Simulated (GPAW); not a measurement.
# Core-hole calculation of the O K edge in MnH2O2 (P1)

What does one-electron theory with a core hole give for the O K edge of MnH2O2 (P1)?

Main program and level: GPAW 26.7.0; X-ray absorption from dipole matrix elements to empty bands, plane-wave PAW LDA.

Report form: the programs' logs are mostly left out.

**1. Set-up**

The structure is triclinic, space group P1 (No. 1). The conventional cell has a = 3.370 Å, b = 3.375 Å, c = 5.005 Å, α = 82.38°, β = 87.95°, γ = 60.09°. Nearest to Mn lie 6 O at 2.20 to 2.27 Å. Nearest to O lie 2 H at 0.97 to 2.24 Å and 3 Mn at 2.20 to 2.27 Å. O has 1 H at 0.98 Å and 3 Mn at 2.21 to 2.24 Å nearest. Nearest to H lie 1 O at 0.97 Å. Nearest to H lie 1 O at 0.98 Å. Farther neighbours and most contacts between anions are not listed.

Structure file:

```cif
data_structure
_symmetry_space_group_name_H-M 'P 1'
_symmetry_Int_Tables_number 1
_cell_length_a 3.3701
_cell_length_b 3.3749
_cell_length_c 5.0051
_cell_angle_alpha 82.382
_cell_angle_beta 87.945
_cell_angle_gamma 60.091
_cell_volume 48.88
loop_
_atom_site_label
_atom_site_type_symbol
_atom_site_fract_x
_atom_site_fract_y
_atom_site_fract_z
_atom_site_occupancy
Mn1 Mn 0.94842 0.00586 0.02310 1
O2 O 0.26339 0.40601 0.80111 1
O3 O 0.62473 0.62000 0.23921 1
H4 H 0.15505 0.44932 0.61597 1
H5 H 0.56977 0.58133 0.43101 1
```

**2. The field without a hole**

A plain self-consistent run shows whether there is a gap and which moments survive; both decide the set-up of the core-hole run.

scf.py reads:

```python
import numpy as np
from ase import Atoms
from ase.parallel import parprint, paropen
from gpaw import GPAW, PW, FermiDirac, Mixer, MixerDif, setup_paths
from gpaw.test import gen
setup_paths.insert(0, '.')
gen('O', name='nch1s', xcname='LDA', corehole=(1, 0, 0), write_xml=True)
from gpaw.mpi import world
world.barrier()

atoms = Atoms('MnO2H2',
    cell=[[3.370109, 0, 0],
     [1.682788, 2.925452, 0],
     [0.179454, 0.662222, 4.957896]],
    scaled_positions=[[0.948424, 0.005859, 0.0231],
     [0.263386, 0.406008, 0.801112],
     [0.62473, 0.620003, 0.239209],
     [0.155051, 0.449318, 0.615968],
     [0.56977, 0.581334, 0.431005]],
    magmoms=[4.0, 0.0, 0.0, 0.0, 0.0],
    pbc=True)
atoms.calc = calc = GPAW(legacy_gpaw=True, mode=PW(500, force_complex_dtype=True), xc='LDA', setups={1: 'nch1s'},
    kpts={'size': (7, 7, 4), 'gamma': True}, occupations=FermiDirac(0.05),
    charge=0, mixer=MixerDif(0.05, 8, 50), maxiter=150,
    convergence={'density': 0.0001, 'eigenstates': 1e-6}, txt='scf.txt')
energy = atoms.get_potential_energy() + calc.get_reference_energy()
ef = calc.get_fermi_level()
out = dict(energy=energy, fermi=ef, forces=atoms.get_forces().tolist(), magmoms=atoms.get_magnetic_moments().tolist())
parprint(f'all-electron energy {energy:.4f} eV, Fermi level {ef:.4f} eV')
ev = np.array([[calc.get_eigenvalues(k, s) for k in range(len(calc.get_ibz_k_points()))] for s in range(calc.get_number_of_spins())])
out['homo'], out['lumo'], out['counts'] = ev[ev < ef].max(), ev[ev > ef].min(), sorted(set((ev < ef).sum((0, 2)).tolist()))
out['filled'] = (ev[:, 0] < ef).sum(1).tolist()
import json
with paropen('out.json', 'w') as f:
    json.dump(out, f)
```

Started as:

```sh
$ OMP_NUM_THREADS=1 mpirun -n 4 gpaw python scf.py
```

Wall time 26 s (4 MPI ranks of Intel Xeon Platinum 8488C (Sapphire Rapids), shared host); peak memory 0.23 GiB.

The mesh shows a gap of only 0.20 eV, so the system is treated as a metal and the core electron is put at the Fermi level (neutral cell).

Site moments (μB): 4.38, 0.07, 0.08, 0.01, 0.00.

**3. Supercell without a hole, the energy reference**

The photon energy needs a difference of total energies, so the cell and mesh of the coming hole run are first run without a hole.

Edit scf.py of step 2 so:

```diff
@@ -10,15 +10,25 @@
 
-atoms = Atoms('MnO2H2',
-    cell=[[3.370109, 0, 0],
-     [1.682788, 2.925452, 0],
-     [0.179454, 0.662222, 4.957896]],
-    scaled_positions=[[0.948424, 0.005859, 0.0231],
-     [0.263386, 0.406008, 0.801112],
-     [0.62473, 0.620003, 0.239209],
-     [0.155051, 0.449318, 0.615968],
-     [0.56977, 0.581334, 0.431005]],
-    magmoms=[4.0, 0.0, 0.0, 0.0, 0.0],
+atoms = Atoms('Mn3O6H6',
+    cell=[[-1.866775, 2.26323, -4.957896],
+     [5.052897, 2.925452, 0],
+     [5.05743, -2.925452, 0]],
+    scaled_positions=[[0.9769, 0.32774733, 0.29878833],
+     [0.9769, 0.66108067, 0.63212167],
+     [0.9769, 0.994414, 0.965455],
+     [0.198888, 0.62550467, 0.41838467],
+     [0.198888, 0.958838, 0.751718],
+     [0.198888, 0.29217133, 0.08505133],
+     [0.760791, 0.701315, 0.842103],
+     [0.760791, 0.03464833, 0.17543633],
+     [0.760791, 0.36798167, 0.50876967],
+     [0.384032, 0.55655167, 0.49126567],
+     [0.384032, 0.889885, 0.824599],
+     [0.384032, 0.22321833, 0.15793233],
+     [0.568995, 0.72114767, 0.70880867],
+     [0.568995, 0.054481, 0.042142],
+     [0.568995, 0.38781433, 0.37547533]],
+    magmoms=[4.0, 4.0, 4.0, 0.0, 0.0, 0.0, 0.0, 0.0, 0.0, 0.0, 0.0, 0.0, 0.0, 0.0, 0.0],
     pbc=True)
-atoms.calc = calc = GPAW(legacy_gpaw=True, mode=PW(500, force_complex_dtype=True), xc='LDA', setups={1: 'nch1s'},
-    kpts={'size': (7, 7, 4), 'gamma': True}, occupations=FermiDirac(0.05),
+atoms.calc = calc = GPAW(legacy_gpaw=True, mode=PW(500, force_complex_dtype=True), xc='LDA', setups={3: 'nch1s'},
+    kpts={'size': (3, 3, 4), 'gamma': True}, occupations=FermiDirac(0.1),
     charge=0, mixer=MixerDif(0.05, 8, 50), maxiter=150,
```

Elapsed: 50 s, on 4 MPI ranks; peak memory 0.38 GiB; 3.3 min of CPU time.

Reference energy: -106706.960 eV with the cores included.

**4. Spectrum with XCH, O atom 2**

The holes are 5.8 Å apart. In GPAW the data set carries the hole's charge, so charge=0 means a charged cell and charge=-1 a neutral one. The excited electron is kept in the cell, where it fills the lowest empty states and screens the hole. After the field has converged, empty bands are computed with the density fixed and the dipole matrix elements are summed.

The absorber has 1 H at 0.97 Å, 1 Mn at 2.20 Å, 1 Mn at 2.25 Å and 1 Mn at 2.27 Å (distorted tetrahedral, site symmetry 1).

xas.py reads:

```python
import numpy as np
from ase import Atoms
from ase.parallel import parprint, paropen
from gpaw import GPAW, PW, FermiDirac, Mixer, MixerDif, setup_paths
from gpaw.test import gen
setup_paths.insert(0, '.')
gen('O', name='fch1s', xcname='LDA', corehole=(1, 0, 1), write_xml=True)
from gpaw.mpi import world
world.barrier()

atoms = Atoms('Mn3O6H6',
    cell=[[-1.866775, 2.26323, -4.957896],
     [5.052897, 2.925452, 0],
     [5.05743, -2.925452, 0]],
    scaled_positions=[[0.9769, 0.32774733, 0.29878833],
     [0.9769, 0.66108067, 0.63212167],
     [0.9769, 0.994414, 0.965455],
     [0.198888, 0.62550467, 0.41838467],
     [0.198888, 0.958838, 0.751718],
     [0.198888, 0.29217133, 0.08505133],
     [0.760791, 0.701315, 0.842103],
     [0.760791, 0.03464833, 0.17543633],
     [0.760791, 0.36798167, 0.50876967],
     [0.384032, 0.55655167, 0.49126567],
     [0.384032, 0.889885, 0.824599],
     [0.384032, 0.22321833, 0.15793233],
     [0.568995, 0.72114767, 0.70880867],
     [0.568995, 0.054481, 0.042142],
     [0.568995, 0.38781433, 0.37547533]],
    magmoms=[4.0, 4.0, 4.0, 0.0, 0.0, 0.0, 0.0, 0.0, 0.0, 0.0, 0.0, 0.0, 0.0, 0.0, 0.0],
    pbc=True)
atoms.calc = calc = GPAW(legacy_gpaw=True, mode=PW(500, force_complex_dtype=True), xc='LDA', setups={3: 'fch1s'},
    kpts={'size': (3, 3, 4), 'gamma': True}, occupations=FermiDirac(0.1),
    charge=-1, mixer=MixerDif(0.05, 8, 50), maxiter=150,
    convergence={'density': 0.0001, 'eigenstates': 1e-6}, txt='scf.txt')
energy = atoms.get_potential_energy() + calc.get_reference_energy()
ef = calc.get_fermi_level()
out = dict(energy=energy, fermi=ef, forces=atoms.get_forces().tolist(), magmoms=atoms.get_magnetic_moments().tolist())
parprint(f'all-electron energy {energy:.4f} eV, Fermi level {ef:.4f} eV')
ev = np.array([[calc.get_eigenvalues(k, s) for k in range(len(calc.get_ibz_k_points()))] for s in range(calc.get_number_of_spins())])
out['homo'], out['lumo'], out['counts'] = ev[ev < ef].max(), ev[ev > ef].min(), sorted(set((ev < ef).sum((0, 2)).tolist()))
out['filled'] = (ev[:, 0] < ef).sum(1).tolist()

from ase.units import Ha
from gpaw.xas import dipole_matrix_elements
nb = int(calc.get_number_of_electrons() / 2) + 105
top, nb = nb, nb + 8 + nb // 12
nscf = calc.fixed_density(kpts={'size': (4, 4, 5), 'gamma': True}, nbands=nb,
    convergence={'bands': top, 'eigenstates': 5e-3}, maxiter=60, txt='nscf.txt')
cell = atoms.cell.array
ops = [cell.T @ U.T @ np.linalg.inv(cell.T) for U in nscf.wfs.kd.symmetry.op_scc]
E = np.arange(-6, 34, 0.1)
fwhm = np.interp(E, [4, 25], [0.9, 3.5])
Y, X, zero, highest = 0, 0, 1e9, 1e9
for spin in range(nscf.get_number_of_spins()):
    wfs = nscf.wfs
    mine = wfs.bd.get_slice()  # this rank's bands
    A = dipole_matrix_elements(wfs.setups[3])
    eps = np.zeros((wfs.kd.nibzkpts, nb))
    d = np.zeros((3, A.shape[1], wfs.kd.nibzkpts, nb), complex)
    for kpt in wfs.kpt_u:
        if kpt.s == spin and 3 in kpt.P_ani:
            eps[kpt.k, mine] = kpt.eps_n * Ha
            d[:, :, kpt.k, mine] = (kpt.weight * wfs.nspins / 2) ** 0.5 * np.inner(A, kpt.P_ani[3])
    world.sum(eps)
    world.sum(d)
    T = np.einsum('amkn,bmkn->abkn', d, d.conj()).real
    T = sum(np.einsum('ai,ijkn,bj->abkn', R, T, R) for R in ops) / len(ops)
    empty = eps > ef
    zero, highest = min(zero, eps[empty].min()), min(highest, eps[:, top - 1].min())
    lines = [(eps, T, empty)] if spin == 0 else lines + [(eps, T, empty)]
for eps, T, empty in lines:
    f = np.einsum('aakn->akn', T).reshape(3, -1)
    x = eps.ravel() - zero
    w = np.interp(x, E, fwhm) / 2.35482
    g = np.exp(-0.5 * ((E[:, None] - x) / w) ** 2) / (w * (2 * np.pi) ** 0.5)
    Y = Y + (f * empty.ravel()) @ g.T
    X = X + (f * ~empty.ravel()) @ g.T
out.update(E=E.round(2).tolist(), xas=Y.tolist(), xes=X.tolist(), zero=zero, valid=highest - zero, nk=len(eps), nb=nb)
for i in range(0, len(E), 10):
    parprint(f'{E[i]:7.2f}', *(f'{v:10.3e}' for v in Y[:, i]))
import json
with paropen('out.json', 'w') as f:
    json.dump(out, f)
```

Started as:

```sh
$ OMP_NUM_THREADS=1 mpirun -n 4 gpaw python xas.py
```

It took 3 min on 4 MPI ranks; peak memory 0.71 GiB; 12 min of CPU time.

The O K spectrum, O atom 2, excited-electron core hole (neutral cell) (energy from the lowest empty level; intensity scaled to a mean of 1 over the first 20 eV; polarised curves are means over the symmetry-equivalent atoms):

| E (eV) | isotropic | ε ∥ x | ε ∥ y | ε ∥ z |
| --- | --- | --- | --- | --- |
| -2.0 | 0.00 | 0.00 | 0.00 | 0.00 |
| -1.5 | 0.00 | 0.00 | 0.00 | 0.00 |
| -1.0 | 0.01 | 0.00 | 0.00 | 0.01 |
| -0.5 | 0.12 | 0.06 | 0.03 | 0.27 |
| 0.0 | 0.59 | 0.40 | 0.24 | 1.12 |
| 0.5 | 1.04 | 0.90 | 0.64 | 1.58 |
| 1.0 | 1.07 | 0.90 | 0.69 | 1.62 |
| 1.5 | 1.27 | 1.10 | 0.96 | 1.75 |
| 2.0 | 1.77 | 1.48 | 1.33 | 2.50 |
| 2.5 | 1.85 | 1.40 | 0.95 | 3.20 |
| 3.0 | 1.53 | 1.22 | 0.68 | 2.70 |
| 3.5 | 1.21 | 1.16 | 0.70 | 1.78 |
| 4.0 | 1.42 | 1.24 | 1.25 | 1.78 |
| 4.5 | 1.86 | 1.39 | 1.88 | 2.30 |
| 5.0 | 2.15 | 1.80 | 1.93 | 2.72 |
| 5.5 | 2.05 | 1.91 | 1.70 | 2.55 |
| 6.0 | 1.74 | 1.61 | 1.53 | 2.07 |
| 6.5 | 1.35 | 1.21 | 1.32 | 1.51 |
| 7.0 | 1.01 | 0.87 | 1.07 | 1.09 |
| 7.5 | 0.84 | 0.70 | 0.86 | 0.97 |
| 8.0 | 0.82 | 0.68 | 0.74 | 1.04 |
| 8.5 | 0.82 | 0.71 | 0.68 | 1.08 |
| 9.0 | 0.77 | 0.69 | 0.62 | 1.00 |
| 9.5 | 0.67 | 0.63 | 0.55 | 0.82 |
| 10.0 | 0.57 | 0.57 | 0.50 | 0.64 |
| 10.5 | 0.53 | 0.57 | 0.52 | 0.50 |
| 11.0 | 0.56 | 0.64 | 0.60 | 0.44 |
| 11.5 | 0.62 | 0.71 | 0.70 | 0.45 |
| 12.0 | 0.68 | 0.75 | 0.76 | 0.52 |
| 12.5 | 0.70 | 0.72 | 0.73 | 0.64 |
| 13.0 | 0.69 | 0.65 | 0.64 | 0.78 |
| 13.5 | 0.67 | 0.55 | 0.54 | 0.92 |
| 14.0 | 0.67 | 0.47 | 0.47 | 1.06 |
| 14.5 | 0.68 | 0.42 | 0.44 | 1.18 |
| 15.0 | 0.71 | 0.42 | 0.45 | 1.27 |
| 15.5 | 0.74 | 0.44 | 0.49 | 1.29 |
| 16.0 | 0.75 | 0.48 | 0.52 | 1.24 |
| 16.5 | 0.74 | 0.52 | 0.56 | 1.15 |
| 17.0 | 0.73 | 0.57 | 0.59 | 1.04 |
| 17.5 | 0.73 | 0.62 | 0.62 | 0.95 |
| 18.0 | 0.75 | 0.69 | 0.67 | 0.89 |
| 18.5 | 0.77 | 0.75 | 0.72 | 0.84 |
| 19.0 | 0.80 | 0.82 | 0.79 | 0.79 |
| 19.5 | 0.83 | 0.88 | 0.85 | 0.75 |
| 20.0 | 0.85 | 0.93 | 0.91 | 0.71 |
| 20.5 | 0.87 | 0.98 | 0.95 | 0.67 |
| 21.0 | 0.89 | 1.04 | 0.97 | 0.64 |
| 21.5 | 0.90 | 1.10 | 0.99 | 0.62 |
| 22.0 | 0.92 | 1.15 | 1.00 | 0.61 |
| 22.5 | 0.93 | 1.18 | 1.01 | 0.60 |
| 23.0 | 0.93 | 1.18 | 1.02 | 0.60 |
| 23.5 | 0.92 | 1.15 | 1.01 | 0.61 |
| 24.0 | 0.91 | 1.10 | 1.00 | 0.63 |
| 24.5 | 0.89 | 1.04 | 0.97 | 0.65 |
| 25.0 | 0.86 | 0.97 | 0.93 | 0.68 |
| 25.5 | 0.83 | 0.90 | 0.88 | 0.71 |
| 26.0 | 0.79 | 0.82 | 0.83 | 0.74 |
| 26.5 | 0.76 | 0.74 | 0.77 | 0.76 |
| 27.0 | 0.72 | 0.68 | 0.71 | 0.78 |
| 27.5 | 0.70 | 0.62 | 0.66 | 0.80 |
| 28.0 | 0.68 | 0.58 | 0.63 | 0.82 |
| 28.5 | 0.67 | 0.56 | 0.62 | 0.83 |
| 29.0 | 0.67 | 0.55 | 0.62 | 0.84 |
| 29.5 | 0.68 | 0.56 | 0.63 | 0.84 |
| 30.0 | 0.68 | 0.57 | 0.65 | 0.83 |
| 30.5 | 0.69 | 0.59 | 0.67 | 0.82 |
| 31.0 | 0.70 | 0.61 | 0.68 | 0.80 |
| 31.5 | 0.70 | 0.63 | 0.69 | 0.77 |
| 32.0 | 0.69 | 0.64 | 0.69 | 0.75 |

Main maxima below 24 eV (height): 2.4 eV (1.87), 5.1 eV (2.16) and 22.8 eV (0.93). A K edge sees empty p states; the first features are O p mixed into the empty d states of the Mn neighbours, and the broad ones above probably into the cations' higher empty bands.

The total-energy difference is 527.26 eV. The functional leaves an error in such absolute values: in the free atom LDA prices this hole 4.1 eV below PBE (computed apart), and PBE is itself good to a few eV.

**5. Spectrum with XCH, O atom 3**

The holes are 5.8 Å apart. The excited electron is kept in the cell, where it fills the lowest empty states and screens the hole. After the field has converged, empty bands are computed with the density fixed and the dipole matrix elements are summed.

The absorber has 1 H at 0.98 Å, 2 Mn at 2.21 Å and 1 Mn at 2.24 Å (distorted tetrahedral, site symmetry 1).

Edit xas.py of step 4 so:

```diff
@@ -31,3 +31,3 @@
     pbc=True)
-atoms.calc = calc = GPAW(legacy_gpaw=True, mode=PW(500, force_complex_dtype=True), xc='LDA', setups={3: 'fch1s'},
+atoms.calc = calc = GPAW(legacy_gpaw=True, mode=PW(500, force_complex_dtype=True), xc='LDA', setups={6: 'fch1s'},
     kpts={'size': (3, 3, 4), 'gamma': True}, occupations=FermiDirac(0.1),
@@ -57,3 +57,3 @@
     mine = wfs.bd.get_slice()  # this rank's bands
-    A = dipole_matrix_elements(wfs.setups[3])
+    A = dipole_matrix_elements(wfs.setups[6])
     eps = np.zeros((wfs.kd.nibzkpts, nb))
@@ -61,5 +61,5 @@
     for kpt in wfs.kpt_u:
-        if kpt.s == spin and 3 in kpt.P_ani:
+        if kpt.s == spin and 6 in kpt.P_ani:
             eps[kpt.k, mine] = kpt.eps_n * Ha
-            d[:, :, kpt.k, mine] = (kpt.weight * wfs.nspins / 2) ** 0.5 * np.inner(A, kpt.P_ani[3])
+            d[:, :, kpt.k, mine] = (kpt.weight * wfs.nspins / 2) ** 0.5 * np.inner(A, kpt.P_ani[6])
     world.sum(eps)
```

The job ended after 3 min (4 MPI ranks; peak memory 0.71 GiB).

The O K spectrum, O atom 3, excited-electron core hole (neutral cell) (energy from the lowest empty level; intensity scaled to a mean of 1 over the first 20 eV; polarised curves are means over the symmetry-equivalent atoms):

| E (eV) | isotropic | ε ∥ x | ε ∥ y | ε ∥ z |
| --- | --- | --- | --- | --- |
| -2.00 | 0.00 | 0.00 | 0.00 | 0.00 |
| -1.25 | 0.00 | 0.00 | 0.00 | 0.00 |
| -0.50 | 0.10 | 0.05 | 0.03 | 0.22 |
| 0.25 | 0.82 | 0.59 | 0.48 | 1.38 |
| 1.00 | 1.01 | 0.85 | 0.69 | 1.49 |
| 1.75 | 1.53 | 1.39 | 1.24 | 1.96 |
| 2.50 | 1.69 | 1.16 | 0.94 | 2.98 |
| 3.25 | 1.35 | 1.03 | 0.67 | 2.33 |
| 4.00 | 1.50 | 1.21 | 1.22 | 2.06 |
| 4.75 | 2.06 | 1.47 | 1.89 | 2.83 |
| 5.50 | 2.13 | 1.84 | 1.67 | 2.89 |
| 6.25 | 1.56 | 1.34 | 1.44 | 1.91 |
| 7.00 | 1.02 | 0.87 | 1.08 | 1.10 |
| 7.75 | 0.86 | 0.72 | 0.80 | 1.07 |
| 8.50 | 0.86 | 0.74 | 0.69 | 1.16 |
| 9.25 | 0.72 | 0.66 | 0.56 | 0.94 |
| 10.00 | 0.56 | 0.56 | 0.48 | 0.64 |
| 10.75 | 0.54 | 0.59 | 0.55 | 0.46 |
| 11.50 | 0.60 | 0.69 | 0.70 | 0.42 |
| 12.25 | 0.64 | 0.68 | 0.73 | 0.51 |
| 13.00 | 0.63 | 0.57 | 0.62 | 0.71 |
| 13.75 | 0.63 | 0.46 | 0.48 | 0.95 |
| 14.50 | 0.67 | 0.43 | 0.44 | 1.15 |
| 15.25 | 0.73 | 0.49 | 0.47 | 1.23 |
| 16.00 | 0.76 | 0.60 | 0.52 | 1.15 |
| 16.75 | 0.76 | 0.69 | 0.58 | 1.01 |
| 17.50 | 0.78 | 0.77 | 0.64 | 0.92 |
| 18.25 | 0.81 | 0.84 | 0.72 | 0.87 |
| 19.00 | 0.83 | 0.87 | 0.80 | 0.81 |
| 19.75 | 0.83 | 0.87 | 0.88 | 0.73 |
| 20.50 | 0.82 | 0.87 | 0.93 | 0.65 |
| 21.25 | 0.83 | 0.91 | 0.96 | 0.60 |
| 22.00 | 0.84 | 0.97 | 0.99 | 0.58 |
| 22.75 | 0.86 | 1.00 | 1.00 | 0.58 |
| 23.50 | 0.87 | 1.01 | 1.01 | 0.61 |
| 24.25 | 0.88 | 0.98 | 0.98 | 0.66 |
| 25.00 | 0.86 | 0.93 | 0.93 | 0.73 |
| 25.75 | 0.83 | 0.86 | 0.85 | 0.78 |
| 26.50 | 0.79 | 0.77 | 0.76 | 0.83 |
| 27.25 | 0.74 | 0.69 | 0.68 | 0.86 |
| 28.00 | 0.71 | 0.62 | 0.63 | 0.88 |
| 28.75 | 0.68 | 0.57 | 0.61 | 0.88 |
| 29.50 | 0.67 | 0.55 | 0.61 | 0.85 |
| 30.25 | 0.67 | 0.57 | 0.64 | 0.82 |
| 31.00 | 0.68 | 0.60 | 0.66 | 0.77 |
| 31.75 | 0.68 | 0.63 | 0.68 | 0.73 |

Main maxima below 24 eV (height): 2.2 eV (1.71), 5.2 eV (2.22) and 23.9 eV (0.88). 

The total-energy difference is 527.26 eV.

(Part 1 of 2 ends here.)

[Logs are printed without paths, hosts, clocks, repeated set-up lines and the standing remarks that a program may print on its own settings, such as how far it seeks lower states.]

[Hosts, paths, dates, database ids (printed as entryN), source tags and the programs' standing remarks are cut or masked in the printed files.]

[Lists of maxima count a maximum above −3 eV only where it reaches 4 % of the highest in the window and stands out from its surroundings by 2 % of it (1.5 % where it reaches 55 %); shoulders and weaker maxima are passed over, and of the rest the first, up to two pre-edge ones and the few strongest are named.]
